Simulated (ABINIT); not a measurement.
BaAlSiH (P3m1), treated twice.

The structure is trigonal, space group P3m1 (No. 156). Conventional cell: a = 4.334 Å, b = 4.334 Å, c = 5.263 Å, α = 90.00°, β = 90.00°, γ = 120.00°. Ba has 3 H at 2.60 Å and 3 Si at 3.47 Å and 3 Al at 3.50 Å nearest. Nearest to Al lie 1 H at 1.74 Å and 3 Si at 2.54 Å. Nearest to Si lie 3 Al at 2.54 Å and 3 H at 3.30 Å and 3 Ba at 3.47 Å. Nearest to H lie 1 Al at 1.74 Å and 3 Ba at 2.60 Å. Farther neighbours are not listed.

```
Ba Al Si H
1.0
     4.33423    0.00000    0.00000
    -2.16711    3.75355    0.00000
     0.00000    0.00000    5.26255
Ba Al Si H
1 1 1 1
Direct
  0.00000 0.00000 0.00044
  0.66667 0.33333 0.46525
  0.33333 0.66667 0.54231
  0.66667 0.33333 0.13491
```

The cell and positions are those that the Materials Project relaxed with its own functionals (PBE, PBE+U or r2SCAN), kept fixed. Spin-orbit coupling is left out unless a run names it.

The first (ABINIT, G0W0 on LDA, norm-conserving files, 3×3×2 mesh, 88 bands, screening to 106.1 eV, Godby-Needs plasmon pole) moved the gap on the mesh from 1.07 eV to 1.46 eV.

Q: What gap does the second give (ABINIT, evGW0 on LDA, norm-conserving files, 3×3×2 mesh, 88 bands, screening to 106.1 eV, Godby-Needs plasmon pole, carried to self-consistency)?

1.52 eV, that is +0.05 eV from the first. Updating the levels in G widens the gap a little.

A denser mesh or path gives a starting gap of 0.66 eV: the GW mesh misses a band edge, so its gaps are not the fundamental one.

The 3×3×2 mesh is coarse for this cell, which bears on the long-range parts of exchange and screening.

Wall times in the study that this comes from, which may hold more runs than are used here (ABINIT, LDA, BaAlSiH, 4 atoms, cutoff 31 Ha), all on 8 MPI ranks of Arm Neoverse V1, shared host:

| run | k-mesh | bands | screening cutoff | frequencies | runs | wall time |
| --- | --- | --- | --- | --- | --- | --- |
| SCF | 6×6×4 | – | – | – | 1 | 13 s |
| states at fixed density | 3×3×2 | 96 | – | – | 1 | 19 s |
| screening | 3×3×2 | 88 | 3.9 Ha | plasmon pole | 1 | 7.4 s |
| G0W0 self-energy | 3×3×2 | 88 | 3.9 Ha | plasmon pole | 1 | 7 s |
| evGW0 self-energy, one cycle | 3×3×2 | 88 | 3.9 Ha | plasmon pole | 3 | 27 s each |

Each time is that of one step. Some steps read the files of earlier runs, which need not all be listed here.

[Paths, hosts, dates, memory and timing lines, banners, echoed tables and standing remarks are left out of the program output.]

[Logs are printed without paths, hosts, clocks, repeated set-up lines and the standing remarks that a program may print on its own settings, such as how far it seeks lower states.]

[Runs of the session that timed out or met a known fault of the program may be left out.]

[Hosts, paths, dates, database ids (printed as entryN), source tags and the programs' standing remarks are cut or masked in the printed files.]

[G0W0 gaps are taken among the corrected bands and points alone; a level outside them can change the order at an edge.]

[Where the unnamed code stands beside ABINIT at settings called matched, ABINIT's density can come from a denser mesh and the files from another edition; pairs whose starting gaps differed by over 0.03 eV were left out, so agreement reads better than it is.]
